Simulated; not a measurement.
# Ca (Fm-3m) as a conductor: channels at the Fermi level, part 2 of 2

Wanted: the ballistic conductance of Ca (Fm-3m) along low-index directions, as a figure of merit for narrow wires.

unnamed code; plane-wave DFT, PBE, PAW files; ballistic transport by layer matching (Landauer), zero bias.

So far, lead conductance per cell (G₀): step 3 (current along the normal of (100)) 1.28.

### Step 6. Sums over the Fermi surface

This step: plane-wave DFT, PBE, PAW files; ballistic transport by layer matching (Landauer), zero bias; Drude sums at 300 K from the states by energy.

This step gave:

```yaml
neutral_level: -0.002258 eV from the run's Fermi level
dos_at_the_fermi_level: 1.511 states/eV a cell
dos_at_the_fermi_level_per_atom: 1.511 states/eV an atom
plasma_energies: 4.315, 4.315, 4.315 eV
r_m_s_fermi_speed: 453577 m/s
resistivity_x_relaxation_time_principal_values: 2.63e-21, 2.63e-21, 2.63e-21 Ω m s
resistivity_x_relaxation_time: 2.63e-21 Ω m s
```

Conductivity over relaxation time, 300 K, Cartesian axes of the cell (S/(m s)):

```
380467000000000032768                     0                     0
                    0 380467000000000032768                     0
                    0                     0 380467000000000032768
```

The density of states, thermal kernel of 300 K by energy, zero at the neutral level; read off at these points:

energy (eV), density of states, thermal kernel of 300 K (states/eV a cell) and a bar from the least value:
```
    -1.50       0.55 
    -1.40       0.58 
    -1.35       0.60 #
    -1.25       0.63 #
    -1.20       0.65 #
    -1.10       0.69 ##
    -1.00       0.76 ###
    -0.95       0.79 ###
    -0.85       0.80 ###
    -0.75       0.80 ###
    -0.70       0.79 ###
    -0.60       0.80 ###
    -0.55       0.81 ###
    -0.45       0.85 ####
    -0.35       0.87 ####
    -0.30       0.86 ####
    -0.20       0.96 ######
    -0.10       1.40 ###########
    -0.05       1.49 #############
     0.00       1.51 #############
     0.05       1.44 ############
     0.10       1.25 #########
     0.20       0.98 ######
     0.30       1.04 #######
     0.35       1.17 ########
     0.45       1.53 #############
     0.55       2.21 ######################
     0.60       2.77 ##############################
     0.70       2.33 ########################
     0.75       2.40 #########################
     0.85       2.73 #############################
     0.95       2.43 #########################
     1.00       2.24 #######################
     1.10       2.02 ####################
     1.20       1.86 ##################
     1.25       1.80 #################
     1.35       1.69 ###############
     1.40       1.64 ###############
     1.50       1.55 #############
```

Squared plasma energy, xx = yy = zz against chemical potential, zero at the neutral level:

chemical potential (eV), squared plasma energy, xx = yy = zz (eV²) and a bar from the least value:
```
    -1.50       20.1 ###############
    -1.35       21.6 #####################
    -1.20       23.0 #########################
    -1.05       24.0 #############################
    -0.95       24.3 ##############################
    -0.80       23.9 #############################
    -0.65       23.1 ##########################
    -0.50       21.8 #####################
    -0.35       19.5 #############
    -0.20       16.7 ###
    -0.05       18.7 ##########
     0.00       18.6 ##########
     0.05       17.5 ######
     0.20       17.0 ####
     0.35       19.3 ############
     0.50       20.0 ###############
     0.65       17.1 #####
     0.80       15.8 
     0.95       17.5 ######
     1.05       17.6 #######
     1.20       17.5 ######
     1.35       17.0 ####
     1.50       16.1 #
```

The last column is rho x lambda for a spherical Fermi surface alone. Sharvin, by row:

| run | G per area (S/m²) | 0.75 / (G per area) (Ω m²) |
| --- | --- | --- |
| hkl100 | 6.37e14 | 1.18e-15 |
| hkl110 | 5.84e14 | 1.29e-15 |
| hkl111 | 5.81e14 | 1.29e-15 |

### Step 7. Transmission mesh of span 20 Å

This rung of the mesh ladder takes 8×8 points.

This step: plane-wave DFT, PBE, PAW files; ballistic transport by layer matching (Landauer), zero bias.

Contents of input.yaml:

```yaml
crystal:
  lattice:
    - [3.951595536, 0.0, 0.0]
    - [-1.975797768, 3.4221821196, 0.0]
    - [1.975797768, -1.1407273732, 3.2264642443]
  atoms:
    - { symbol: Ca, position: [0.0, 0.0, 0.0] }
hamiltonian:
  xc: pbe
scf:
  occupations: { method: fermi_dirac, width: 0.05 }
kpoints:
  mp_grid: { grid: [12, 12, 12] }
output:
  transmission: { leads: [[0, 0]], kmesh: [8, 8], e_range: [-0.27, 0.27], de: 0.036 }
```

On the command line:

```console
> dft run input.yaml --threads 4 --pin off --max-ram 15360MiB --backend cpu --events-out ev --progress --plain --runs-dir out
```

Run time: 6.4 s. Hardware: 4 threads of Arm Neoverse V1, shared host; peak memory 0.34 GiB.

The run finished with changed settings (output.transmission.kmesh = [8, 8]); it serves as a test.

### Step 8. Transmission mesh of span 40 Å

This rung of the mesh ladder takes 14×14 points.

input.yaml, the sections that differ from step 7:

```yaml
output:
  transmission:
    leads: [[0, 0]]
    kmesh: [14, 14]
    e_range: [-0.27, 0.27]
    de: 0.036
# crystal, hamiltonian, scf, kpoints: as in step 7
```

Wall time 15 s (4 threads); peak memory 0.35 GiB; 49 s of CPU time.

The run finished with changed settings (output.transmission.kmesh = [14, 14]); it serves as a test.

### Step 9. Transmission mesh of span 130 Å: output.transmission.kmesh = [42, 42]

This rung of the mesh ladder takes 42×42 points.

Edit input.yaml of step 8 so:

```diff
@@ -16,3 +16,3 @@
     leads: [[0, 0]]
-    kmesh: [14, 14]
+    kmesh: [42, 42]
     e_range: [-0.27, 0.27]
```

Run time: 1.7 min. Hardware: 4 threads; peak memory 0.38 GiB.

Numbers from this step:

| Property | Result |
| --- | --- |
| ballistic conductance of the lead | 5.83e14 S/m² |
| estimated errors of the lead's conductance | 0, 1, 0.1 % (band edges, k-mesh, distance from neutral) |
| lead conductance per cell | 1.017 G₀ |

Per spin. Table of open channels, zone mean, lead by energy, zero at the Fermi level:

| energy (eV) | open channels, zone mean, lead |
| --- | --- |
| -0.270 | 0.769 |
| -0.234 | 0.731 |
| -0.198 | 0.694 |
| -0.162 | 0.791 |
| -0.126 | 0.876 |
| -0.090 | 0.958 |
| -0.054 | 1.04 |
| -0.018 | 1.07 |
| 0.018 | 1.01 |
| 0.054 | 0.944 |
| 0.090 | 0.832 |
| 0.126 | 0.805 |
| 0.162 | 0.778 |
| 0.198 | 0.781 |
| 0.234 | 0.798 |
| 0.270 | 0.853 |

Open channels over k1 and k2. At -0.0180 eV from the Fermi level (the log's summary may quote the solved energy on the other side of it).

Values, 12 rows by 16 columns, each cell a mean:
```
1.00 1.00 1.00 1.00 1.00 1.00 1.00 1.00 1.00 1.00 1.00 1.41 1.20 1.55 1.04 1.00
1.00 1.00 1.00 1.00 1.00 1.00 1.00 1.00 1.00 1.00 1.00 1.52 2.01 2.20 1.72 1.35
1.00 1.00 1.00 0.84 0.93 0.90 0.89 0.89 0.89 1.00 1.00 1.00 1.15 1.95 1.99 1.03
1.00 1.00 1.00 0.89 1.00 1.00 1.00 1.00 1.00 0.97 0.92 1.00 1.00 1.39 1.21 1.32
1.00 1.00 1.00 0.89 1.00 1.00 1.00 1.00 1.00 1.00 1.00 0.89 1.00 1.00 1.00 1.00
1.00 1.00 1.00 0.89 1.00 1.00 1.00 1.00 1.00 1.00 1.00 1.00 0.89 1.00 1.00 1.00
1.00 1.00 1.00 0.95 0.95 1.00 1.00 1.00 1.00 1.00 1.00 1.00 0.89 1.00 1.00 1.00
1.00 1.00 1.00 1.00 0.99 0.90 1.00 1.00 1.00 1.00 1.00 1.00 0.99 0.90 1.00 1.00
1.18 1.46 1.73 1.05 1.00 1.00 0.89 0.95 1.00 1.00 1.00 1.00 0.93 0.90 1.00 1.00
1.18 1.65 2.18 1.77 1.29 1.10 1.00 0.95 0.89 0.97 0.92 0.89 0.84 1.00 1.00 1.00
1.00 1.27 1.88 1.97 1.71 1.00 1.00 1.00 1.00 1.00 1.00 1.00 1.00 1.00 1.00 1.00
1.00 1.00 1.29 1.03 1.23 1.10 1.00 1.00 1.00 1.00 1.00 1.00 1.00 1.00 1.00 1.00
```
Columns: k1 (b1) from -0.5 to 0.476; rows upwards: k2 (b2) from -0.5 to 0.476.

K parallel (0, 0); listed up to 1.5 Å⁻¹. Table of Im kz of the slowest decaying states by energy, zero at the Fermi level:

| energy (eV) | decay 1 (Å⁻¹) | decay 2 (Å⁻¹) | decay 3 (Å⁻¹) | decay 4 (Å⁻¹) |
| --- | --- | --- | --- | --- |
| -0.270 | 0.0496 | 0.865 | 0.896 | 0.989 |
| -0.234 | 0.0387 | 0.859 | 0.891 | 0.983 |
| -0.198 | 0.0204 | 0.853 | 0.886 | 0.977 |
| -0.162 | 0.846 | 0.880 | 0.972 | 1.18 |
| -0.126 | 0.840 | 0.875 | 0.966 | 1.18 |
| -0.090 | 0.834 | 0.870 | 0.959 | 1.18 |
| -0.054 | 0.828 | 0.864 | 0.953 | 1.17 |
| -0.018 | 0.822 | 0.859 | 0.947 | 1.17 |
| 0.018 | 0.815 | 0.853 | 0.941 | 1.17 |
| 0.054 | 0.809 | 0.847 | 0.935 | 1.17 |
| 0.090 | 0.803 | 0.842 | 0.928 | 1.16 |
| 0.126 | 0.797 | 0.836 | 0.922 | 1.16 |
| 0.162 | 0.790 | 0.830 | 0.915 | 1.16 |
| 0.198 | 0.784 | 0.825 | 0.909 | 1.16 |
| 0.234 | 0.778 | 0.819 | 0.902 | 1.16 |
| 0.270 | 0.772 | 0.813 | 0.895 | 1.15 |

### Step 10. Conductance against the mesh

This step: plane-wave DFT, PBE, PAW files; ballistic transport by layer matching (Landauer), zero bias; conductance against the mesh across the current.

Table of ballistic conductance of the lead by span of the mesh:

| span of the mesh (Å) | ballistic conductance of the lead (S/m²) |
| --- | --- |
| 20.0 | 6.0e14 |
| 40.0 | 5.8e14 |
| 70.0 | 5.8e14 |
| 130.0 | 5.8e14 |

### Step 11. What came out

| Quantity | Value |
| --- | --- |
| Sharvin conductance along the normal of (100) | 6.4e14 S/m² |
| Sharvin conductance along the normal of (110) | 5.8e14 S/m² |
| Sharvin conductance along the normal of (111) | 5.8e14 S/m² |
| DOS at the Fermi level per atom | 1.51 states/eV an atom |
| r.m.s. Fermi speed | 4.5e5 m/s |
| resistivity × relaxation time | 2.6e-21 Ω m s |

What this shows: Ca (Fm-3m) conducts ballistically at 0.58 to 0.64×10¹⁵ S/m², below copper's free-electron value, G0 k_F²/4π = 1.14×10¹⁵ S/m² for k_F = 1.36 Å⁻¹. The mean over these directions is 0.60×10¹⁵ S/m²; for a spherical Fermi surface 3/(4 G/A) would give ρλ = 12×10⁻¹⁶ Ω m², and narrow wires want a small ρλ. The best direction conducts 9.5 % more than the worst; with an error estimate of up to 7.8 % on each value, that isn't resolved. With the measured resistivity, 3.45 µΩ cm at 300 K (CRC Handbook of Chemistry and Physics, 84th ed., 2003, Electrical Resistivity of Pure Metals), ρτ gives a relaxation time of 76 fs and a mean free path near 35 nm. A ballistic conductance counts channels; it says nothing of how often electrons scatter.

[Logs are printed without paths, hosts, clocks, repeated set-up lines and the standing remarks that a program may print on its own settings, such as how far it seeks lower states.]

[Hosts, paths, dates, database ids (printed as entryN), source tags and the programs' standing remarks are cut or masked in the printed files.]
